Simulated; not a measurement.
# Polarisability and absorbance of two-dimensional VO2 (model structure)

Wanted: the polarisability per area and the absorbance of a VO2 (model structure) sheet. The cell was made here by substitution or stacking, whether or not such a phase is known.

Calculated with an electronic-structure code; DFT, PBE+U, plane-wave PAW, default files, scalar-relativistic, independent-particle optical response without local fields.

## 1. Starting point

The cell holds 3 atoms: 1 V and 2 O. Cell: a = 2.637 Å, b = 2.637 Å, c = 28.382 Å, α = 90.0°, β = 90.0°, γ = 120.0°. All S replaced by O in a single layer of VS2. Vacuum lies along c. The height across the vacuum is the one that the program set for its solve, not the one typed.

## 2. Relaxation

The structure was built or cut out here, so it is relaxed before any spectrum is computed.

This step: DFT, PBE+U, plane-wave PAW, default files, scalar-relativistic, relaxation.

Contents of input.yaml:

```yaml
crystal:
  lattice:
    - [2.63734981, 0.0, 0.0]
    - [-1.3186749, 2.28401193, 0.0]
    - [0.0, 0.0, 18.84047793]
  atoms:
    - { symbol: V, position: [0.33333333, 0.66666667, 0.5], spin: 2.0 }
    - { symbol: O, position: [0.0, 0.0, 0.56080425] }
    - { symbol: O, position: [0.66666667, 0.33333333, 0.43919575] }
  periodic: [true, true, false]
magnetization:
  spin_polarized: true
kpoints:
  mp_grid: { grid: [12, 12, 1] }
scf:
  occupations: { method: fermi_dirac, width: 0.05 }
hamiltonian:
  xc: pbe
  pseudopotentials: { kind: paw }
  hubbard: [{ species: V, l: d, u_eff: 3.25 }]
output:
  forces: true
  stress: true
relax:
  f_tol: 0.02
  max_steps: 50
  cell: {}
```

Command:

```bash
$ dft run input.yaml --threads 4 --pin off --max-ram 8192MiB --backend cpu --events-out ev --progress --plain --runs-dir out
```

Numbers of over 12 decimals in the logs are rounded to 6 here.

Output:

```text
Warning: crystal.periodic: the lattice vector that does not repeat stood 0.000° off the slab's normal, 18.840 Å along it as the deck builds it. The run solves the slab on a vector along the normal, 28.382 Å long, with every atom where it was (on the deck's vector they left 16.55 Å outside them, and the widest stretch free of ions among them is 1.15 Å). A fractional position that the run reports is one of the run's ce [...]
crystal.periodic: the lattice vector that does not repeat stood 0.000° off the slab's normal, 18.840 Å along it as the deck builds it. The run solves the slab on a vector along the normal, 28.382 Å long, with every atom where it was (on the deck's vector they left 16.55 Å outside them, and the widest stretch free of ions among them is 1.15 Å). A fractional position that the run reports is one of the run's cell, which [...]
V: projections on atomic orbitals take those of the free atom [Ne] 3s2 3p6 3d3 4s2, of charge +0.00 (hamiltonian.pseudopotentials.projection_atoms); the dataset's partial waves leave at most 5.8e-7 of an orbital's norm unspanned inside its sphere
O: projections on atomic orbitals take those of the free atom [He] 2s2 2p4, of charge +0.00 (hamiltonian.pseudopotentials.projection_atoms); the dataset's partial waves leave at most 1.9e-8 of an orbital's norm unspanned inside its sphere
Engine: dft, x86_64-unknown-linux-gnu
Pseudopotentials: kind: paw
Pseudopotential: V, paw, valence charge 13, recommended cutoff 420 eV (normal), V.paw
Pseudopotential: O, paw, valence charge 6, recommended cutoff 420 eV (normal), O.paw
Functional definition: PBE
  parameter kappa = 0.804
  parameter beta = 0.066725
  exchange = pbe_x(kappa = kappa, mu = beta*pi^2/3)
  correlation = pbe_c(beta = beta)
Crystal: 3 atoms, lattice volume = 170.968 Å³
Basis set: ecut = 420 eV, 3425 PW (Γ), exchange–correlation on 36×36×384 points (8 copies of the dense FFT grid, shifted against one another)
Bands: 18, of which v1, the nominal top of the filled ones, is band 13 counted from 1 (12 counted from 0)
Symmetry: 12 space group operations
Space group: P-3m1 (ITA 164), of the structure as read, at distance tolerance 5.6e-5 Å
Magnetic group: BNS 164.85 (UNI 1315), of the structure as read, at distance tolerance 5.6e-5 Å
k-points: 19 of 144
Non-local potential: V, projectors of the file, l = 0: 3, l = 1: 2, l = 2: 3, l = 3: 1
Non-local potential: O, projectors of the file, l = 0: 2, l = 1: 2, l = 2: 1
PAW form: soft (Blöchl's): semilocal exchange-correlation on the pseudo side does not see the compensation charge
PAW one-centre angular grid: V, 590 points (default); XC on 64 Gauss nodes
PAW one-centre angular grid: O, 110 points (default); XC on 64 Gauss nodes
Initial density: superposition of atomic densities (neutral atoms: chi_scale 0, normalization atom)
Starting moments: Σ|m| = 2 μB on 1 of 3 sites
Initial wavefunctions: pseudopotential atomic-orbital guess
Functional: x = pbe(κ = 0.804, μ = 0.219515), c = pbe(β = 0.066725)
SCF iter   1: F=—  HF=-4047.995579 eV  |F-HF|=—  |Δ(HF+E_count)|=         —  Δρ=6.11e-2 (↑6.11e-2 ↓4.40e-2)  dr2=1.73e1  dr2_m=6.43e-1  M=1.000 μB ∫|m|=1.209 μB  β_m=0.30  ethr=3.10e-3  ⟨swp⟩=13.6  Hψ=6157  notcnv=0
preconditioner: auto → none  [metal: Δε(μ)=0.028 eV  Ē_g=14.175 eV  σ=0.050 eV  W_gap=0.14  n_scr=16 (ndim 8)  ℏωp=11.7 eV  f_vac=0.799  D(μ)=1.18/eV (n_scr^D=10)  sad-step TF]
SCF iter   2: F=—  HF=-4044.737393 eV  |F-HF|=—  |Δ(HF+E_count)|=    3.26e0  Δρ=1.51e-2 (↑1.33e-2 ↓1.51e-2)  dr2=5.29e-1  dr2_m=1.59e-1  M=1.000 μB ∫|m|=1.443 μB  β_m=0.30  ethr=3.10e-3  ⟨swp⟩=5.0  Hψ=2429  notcnv=0  defer=22
SCF iter   3: F=—  HF=-4044.722598 eV  |F-HF|=—  |Δ(HF+E_count)|=   1.48e-2  Δρ=1.03e-2 (↑9.88e-3 ↓1.03e-2)  dr2=1.78e-1  dr2_m=8.48e-2  M=1.000 μB ∫|m|=1.406 μB  β_m=0.30  ethr=2.11e-3  ⟨swp⟩=3.4  Hψ=1485  notcnv=0  defer=19
SCF iter   4: F=—  HF=-4044.760006 eV  |F-HF|=—  |Δ(HF+E_count)|=   3.74e-2  Δρ=6.33e-3 (↑6.33e-3 ↓6.10e-3)  dr2=2.43e-2  dr2_m=4.50e-2  M=1.000 μB ∫|m|=1.389 μB  β_m=0.30  ethr=7.14e-4  ⟨swp⟩=4.0  Hψ=1690  notcnv=0  defer=19
SCF iter   5: F=—  HF=-4044.796611 eV  |F-HF|=—  |Δ(HF+E_count)|=   3.66e-2  Δρ=4.55e-3 (↑3.74e-3 ↓4.55e-3)  dr2=9.40e-3  dr2_m=2.59e-2  M=1.000 μB ∫|m|=1.360 μB  β_m=0.30  ethr=9.73e-5  ⟨swp⟩=3.9  Hψ=1939  notcnv=0  defer=19
SCF iter   6: F=—  HF=-4044.812852 eV  |F-HF|=—  |Δ(HF+E_count)|=   1.62e-2  Δρ=3.24e-3 (↑3.07e-3 ↓3.24e-3)  dr2=4.67e-4  dr2_m=1.54e-2  M=1.000 μB ∫|m|=1.338 μB  β_m=0.30  ethr=3.76e-5  ⟨swp⟩=3.4  Hψ=1532  notcnv=0  defer=19
Mixer restart at iter 6: flushing history
spin-set hold released at iteration 6 (site moments contracting): the magnetisation degrees of freedom join the quasi-Newton model from the next iteration; the mixer history was flushed
SCF iter   7: F=—  HF=-4044.824575 eV  |F-HF|=—  |Δ(HF+E_count)|=   1.17e-2  Δρ=2.51e-3 (↑2.51e-3 ↓2.51e-3)  dr2=2.16e-4  dr2_m=9.69e-3  M=1.000 μB ∫|m|=1.318 μB  β_m=0.61  ethr=1.87e-6  ⟨swp⟩=3.0  Hψ=1378  notcnv=0  defer=19
SCF iter   8: F=—  HF=-4045.774335 eV  |F-HF|=—  |Δ(HF+E_count)|=         —  Δρ=1.97e-2 (↑1.97e-2 ↓3.25e-3)  dr2=1.47e-1  dr2_m=1.74e-1  M=1.000 μB ∫|m|=1.158 μB  β_m=1.00  ethr=8.65e-7  ⟨swp⟩=4.2  Hψ=1825  notcnv=0  defer=19
Mixer restart at iter 8: flushing history
SCF iter   9: F=—  HF=-4044.779781 eV  |F-HF|=—  |Δ(HF+E_count)|=   9.95e-1  Δρ=2.52e-3 (↑2.52e-3 ↓1.94e-3)  dr2=1.60e-2  dr2_m=5.03e-4  M=1.000 μB ∫|m|=1.147 μB  β_m=0.65  ethr=2.00e-4  ⟨swp⟩=4.1  Hψ=1743  notcnv=0  defer=20
SCF iter  10: F=—  HF=-4044.777685 eV  |F-HF|=—  |Δ(HF+E_count)|=   2.10e-3  Δρ=1.49e-3 (↑1.49e-3 ↓1.02e-3)  dr2=8.44e-3  dr2_m=1.82e-4  M=1.000 μB ∫|m|=1.158 μB  β_m=0.67  ethr=6.40e-5  ⟨swp⟩=3.1  Hψ=1988  notcnv=0  defer=18
SCF iter  11: F=—  HF=-4044.787498 eV  |F-HF|=—  |Δ(HF+E_count)|=   9.81e-3  Δρ=3.13e-3 (↑3.13e-3 ↓2.61e-3)  dr2=6.80e-2  dr2_m=2.21e-4  M=1.000 μB ∫|m|=1.149 μB  β_m=0.45  ethr=3.38e-5  ⟨swp⟩=3.1  Hψ=1673  notcnv=0  defer=18  recentre
Mixer restart at iter 11: flushing history
SCF iter  12: F=—  HF=-4045.372825 eV  |F-HF|=—  |Δ(HF+E_count)|=         —  Δρ=1.95e-2 (↑1.95e-2 ↓1.71e-3)  dr2=1.47e-1  dr2_m=1.64e-1  M=1.000 μB ∫|m|=1.193 μB  β_m=1.00  ethr=3.38e-5  ⟨swp⟩=3.7  Hψ=1873  notcnv=0  defer=18
Mixer restart at iter 12: flushing history
SCF iter  13: F=—  HF=-4044.854966 eV  |F-HF|=—  |Δ(HF+E_count)|=   5.18e-1  Δρ=2.47e-3 (↑1.93e-3 ↓2.47e-3)  dr2=4.43e-2  dr2_m=4.41e-4  M=1.000 μB ∫|m|=1.196 μB  β_m=0.45  ethr=2.00e-4  ⟨swp⟩=3.8  Hψ=1860  notcnv=0  defer=18
[...]
Σ components = -4046.113051   (vs F -4046.113051, Δ=0.00e0)
--- Forces (eV/Å), atoms counted from 1 ---
  atom   1  V      0.00000000     0.00000000     0.00000000
  atom   2  O      0.00077559     0.00044778    -0.00042265
  atom   3  O     -0.00077559    -0.00044778     0.00042265
  max |Σ_I F_I| component: 0.00e0 eV/Å
--- 2D stress c σ (N/m, compression-positive) ---
        0.014728      -0.008024      -0.000000
       -0.008024       0.023994       0.000000
       -0.000000       0.000000       0.000000
  P = ½ c Tr σ = 0.0194 N/m
--- Band table (eV; the first three rows and the last of 86) ---
  k-point 0 ↑: bands = [... 9 lower, -8.9701, -8.6209, -8.5205, -8.4758, -6.4623, -5.2787, -2.6834, -2.6049, ... 1 higher]
  k-point 1 ↑: bands = [... 9 lower, -9.2399, -8.8308, -8.7909, -8.0172, -6.3218, -5.2879, -2.8365, -2.6944, ... 1 higher]
  k-point 2 ↑: bands = [... 9 lower, -10.0622, -9.2961, -8.5340, -7.6850, -6.1103, -5.3091, -3.2726, -2.7802, ... 1 higher]
  k-point 42 ↓: bands = [... 9 lower, -10.1359, -10.1174, -9.1479, -4.8470, -4.8239, -4.2729, -2.5101, -2.3189, ... 1 higher]
  the weakly bound empty levels are not read free of the cell's end (hubbard_term)
Occupation matrices written to <dir>
--- The result so far, ahead of a search for a lower minimum behind the relaxation; the run's own can be another ---
--- Relaxed structure (16 steps of the walk, 16 accepted, 5 SCFs on fresh bases) ---
  F+E_penalty+E_count = -4046.11305123 eV   max|allowed force component| = 7.756e-4 eV/Å   (the final SCF, on the basis selected at the relaxed cell)
  cell:  # Å, volume = 216.0506 Å³
    - [2.919934, -0.080128, 0]
    - [-1.529360, 2.648929, 0]
    - [0, 0, 28.382325]
  atoms:
    - { symbol: V, position: [0.333333, 0.666667, 0.331905] }
    - { symbol: O, position: [-0.018462, -0.0092309, 0.365436] }
    - { symbol: O, position: [0.685128, 0.342564, 0.298374] }
--- Search for a lower minimum behind the relaxation: the rows below count on from the relaxation's ---
Stability of the state it starts from, as read at its close in the collinear treatment: not read negative (Ritz values of 1 − χ₀K, real part plus size of imaginary part, from 1.0 to 1.1, by its mixing steps under the symmetry group of the SCF that read it); its run was given moments
iter 1 solved again at ethr=1.29e-7 eV; its pass at ethr=3.10e-3 eV (dr2=3.22e-5 eV) is discarded
SCF iter   1: F=—  HF=-4046.113051 eV  |F-HF|=—  |Δ(HF+E_count)|=         —  Δρ=3.70e-7 (↑3.29e-7 ↓3.70e-7)  dr2=4.72e-10  dr2_m=2.27e-11  M=1.000 μB ∫|m|=1.211 μB  β_m=0.30  ethr=1.29e-7  ⟨swp⟩=6.1  Hψ=19694  notcnv=0
eigensolver tolerance schedule: the retry pair's looser diagonalisation over-reported the residual by 68360.95 of it (diagonalisation noise at an unbounded share of the residual, at the tolerance the schedule requests for it); recorded, not acted on — ethr = c·dr2/N_el stays at c = 1.0e-1
preconditioner: auto → none  [insulator: Δε(μ)=1.152 eV  Ē_g=11.025 eV  σ=0.050 eV  W_gap=1.00  n_scr=16 (ndim 8)  ℏωp=10.4 eV  f_vac=0.825  D(μ)=0.00/eV (n_scr^D=0)  ε∞_Penn≈1.9]
SCF iter   2: F=-4046.113051 eV  HF=-4046.113051 eV  |F-HF|=5.13e-8  |Δ(HF+E_count)|=   1.39e-7  Δρ=2.38e-7 (↑2.38e-7 ↓2.00e-7)  dr2=3.50e-10  dr2_m=1.45e-12  M=1.000 μB ∫|m|=1.211 μB  ethr=1.89e-12  ⟨swp⟩=6.6  Hψ=6539  notcnv=0
SCF 1 converged in 2 iterations: F = -4046.113051 eV  dr2 = 3.50e-10
iter 1 solved again at ethr=1.38e-12 eV; its pass at ethr=4.00e-6 eV (dr2=3.46e-10 eV) is discarded
SCF iter   1: F=—  HF=-4046.113051 eV  |F-HF|=—  |Δ(HF+E_count)|=         —  Δρ=2.36e-7 (↑2.36e-7 ↓1.98e-7)  dr2=3.45e-10  dr2_m=1.47e-12  M=1.000 μB ∫|m|=1.211 μB  ethr=1.38e-12  ⟨swp⟩=1.9  Hψ=19284  notcnv=0
SCF iter   2: F=—  HF=-4046.113048 eV  |F-HF|=—  |Δ(HF+E_count)|=   3.00e-6  Δρ=5.94e-5 (↑5.94e-5 ↓2.31e-5)  dr2=5.66e-6  dr2_m=9.64e-7  M=1.000 μB ∫|m|=1.211 μB  ethr=4.00e-6  ⟨swp⟩=1.0  Hψ=12340  notcnv=0
SCF iter   3: F=—  HF=-4046.113050 eV  |F-HF|=—  |Δ(HF+E_count)|=   1.90e-6  Δρ=8.71e-6 (↑8.71e-6 ↓2.99e-6)  dr2=8.91e-8  dr2_m=3.76e-8  M=1.000 μB ∫|m|=1.211 μB  ethr=4.00e-10  ⟨swp⟩=2.7  Hψ=7686  notcnv=0
SCF iter   4: F=-4046.113051 eV  HF=-4046.113051 eV  |F-HF|=4.67e-10  |Δ(HF+E_count)|=   1.15e-6  Δρ=6.22e-7 (↑6.22e-7 ↓4.41e-7)  dr2=1.28e-10  dr2_m=4.96e-10  M=1.000 μB ∫|m|=1.210 μB  ethr=4.00e-10  ⟨swp⟩=1.0  Hψ=5985  notcnv=0
a single-point calculation of the run's input, under the relaxation's own `scf.mixing.negative_modes` where the relaxation goes by `scf.lower_state_search: light` itself or types `scf.max_iter`, was made at the relaxed geometry, from the density of the relaxation's final state, in 6 SCF iterations in all. It converged +0.0 meV from the relaxation's final energy, with moments (0.83, -0.05, -0.05 Bohr magnetons, atom by atom), which does not count as lower, and the relaxation's result stands. No further magnetic order was relaxed to its end, and one can end lower (see `relax.adjacent_minimum`).
SCF converged after 6 iterations
Magnetization: 1.0000 μB (13.0000 up, 12.0000 down)
Absolute magnetization: 1.2107 μB (∫|ρ↑−ρ↓|, with the PAW one-centre terms)
Spin contamination: 0.0134 ħ² per cell (⟨S²⟩ above its minimum at these occupations)
Per-site moments (μB) at R_I (Å): [(0.832726, 0.772600), (-0.046251, 0.772600), (-0.046251, 0.772600)]
Free energy (F): -4046.113051 eV
Harris-Foulkes:  -4046.113051 eV  (|F-HF|=7.65e-8)
Internal energy: -4046.113051 eV  (E = F + TS)
E sigma→0 (E₀):  -4046.113051 eV
Entropy (-TS):   -0.000000 eV (-0.000 meV/atom)
Fermi energy:    -6.982079 eV
--- Per-component energies (eV) ---
  E_band       = -659.834286
  E_kinetic    = 683.236022
  E_local      = -47617.012968  (includes V_loc(G=0)·N_el)
  E_nonlocal   = 45.508481
  E_hartree    = 23421.929869
  E_xc         = -277.428762
  E_vxc        = -352.773778  (∫ρ·V_xc dr)
  E_hubbard    = 2.577359  (on-site DFT+U / exact-exchange correction)
  E_vhub       = 0.042156  (the Hubbard potential's part of the band-sum identity)
  E_paw        = -1425.100268  (= ΣΔE_a)
  E_vpaw       = -262.699278  (= ΣTr[D̂ρ^β])
  E_aug_tail   = 0.005116  (compensation charges beyond the density's cutoff)
  E_ewald      = 21120.172100
  E_smearing   = -0.000000  (= −TS)
  E_closure    = -0.000000  (closes the sum)
  Σ components = -4046.113051   (vs F -4046.113051, Δ=0.00e0)
--- Forces (eV/Å), atoms counted from 1 ---
  atom   1  V      0.00000000     0.00000000     0.00000000
  atom   2  O      0.00077559     0.00044778    -0.00042265
  atom   3  O     -0.00077559    -0.00044778     0.00042265
  max |Σ_I F_I| component: 0.00e0 eV/Å
--- 2D stress c σ (N/m, compression-positive) ---
        0.014728      -0.008024      -0.000000
       -0.008024       0.023994       0.000000
       -0.000000       0.000000       0.000000
  P = ½ c Tr σ = 0.0194 N/m
--- Band table (eV; the first three rows and the last of 86) ---
  k-point 0 ↑: bands = [... 9 lower, -8.9701, -8.6209, -8.5205, -8.4758, -6.4623, -5.2787, -2.6834, -2.6049, ... 1 higher]
  k-point 1 ↑: bands = [... 9 lower, -9.2399, -8.8308, -8.7909, -8.0172, -6.3218, -5.2879, -2.8365, -2.6944, ... 1 higher]
  k-point 2 ↑: bands = [... 9 lower, -10.0622, -9.2961, -8.5340, -7.6850, -6.1103, -5.3091, -3.2726, -2.7802, ... 1 higher]
  k-point 42 ↓: bands = [... 9 lower, -10.1359, -10.1174, -9.1479, -4.8470, -4.8239, -4.2729, -2.5101, -2.3189, ... 1 higher]
  the weakly bound empty levels are not read free of the cell's end (hubbard_term)
--- Relaxed structure (16 steps of the walk, 16 accepted, 5 SCFs on fresh bases) ---
  F+E_penalty+E_count = -4046.11305123 eV   max|allowed force component| = 7.756e-4 eV/Å   (the final SCF, on the basis selected at the relaxed cell)
  cell:  # Å, volume = 216.0506 Å³
    - [2.919934, -0.080128, 0]
    - [-1.529360, 2.648929, 0]
    - [0, 0, 28.382325]
  atoms:
    - { symbol: V, position: [0.333333, 0.666667, 0.331905] }
    - { symbol: O, position: [-0.018462, -0.0092309, 0.365436] }
    - { symbol: O, position: [0.685128, 0.342564, 0.298374] }
```

Wall time 2.3 min (4 threads of AMD EPYC 7R13 (Zen 3), shared host); peak memory 1.5 GiB.

With the open boundary the program solves in a cell lengthened to 28.4 Å along the normal; volumes below are of that cell.

Relaxation path:

```csv
step,energy less that of the first step (eV),largest force component (eV/Å),volume (Å³)
1,0.0000,0.7080,170.97
2,-0.6194,0.1602,188.04
3,-0.7792,0.0776,201.59
4,-0.7843,0.0475,204.82
5,-0.7842,0.0323,205.40
6,-0.7842,0.0000,205.47
7*,-1.0503,0.1670,205.47
8,-1.0991,0.1891,216.75
9,-1.1009,0.0061,216.87
10*,-1.1135,0.0067,216.87
11,-1.1134,0.0002,217.13
12*,-1.1135,0.0002,217.13
13,-1.1737,0.6065,217.13
14,-1.2149,0.4899,216.29
15,-1.2605,0.1622,215.17
16,-1.2636,0.0950,216.65
17,-1.2648,0.0510,215.79
18,-1.2650,0.0016,215.93
19*,-1.2661,0.0018,215.93
20,-1.2661,0.0008,216.05
21*,-1.2661,0.0008,216.05
21*,-1.2661,0.0008,216.05
```

Relaxation steps marked * repeat the geometry before them on a plane-wave basis chosen anew for their cell, so energy and pressure can jump there.

```csv
cell as run,before,after,change
a (Å),2.637,2.921,+10.8 %
b (Å),2.637,3.059,+16.0 %
γ (°),120.00,121.57,+1.3 %
```

The atoms that moved most (Å, along periodic axes as changes of fractional coordinates times the final cell, across vacuum about the mean position):

```csv
atom,dx,dy,dz,length
O3,0.040,0.023,0.194,0.199
O2,-0.040,-0.023,-0.194,0.199
```

Final coordinates:

```
V O
1.0
     2.91993   -0.08013    0.00000
    -1.52936    2.64893    0.00000
     0.00000    0.00000   28.38232
V O
1 2
Direct
  0.33333 0.66667 0.33191
  0.98154 0.99077 0.36544
  0.68513 0.34256 0.29837
```

The relaxation ends with a largest force component of 7.8e-4 eV/Å.

(Continued in part 2 of 2.)

[Logs are printed without paths, hosts, clocks, repeated set-up lines and the standing remarks that a program may print on its own settings, such as how far it seeks lower states.]

[Hosts, paths, dates, database ids (printed as entryN), source tags and the programs' standing remarks are cut or masked in the printed files.]
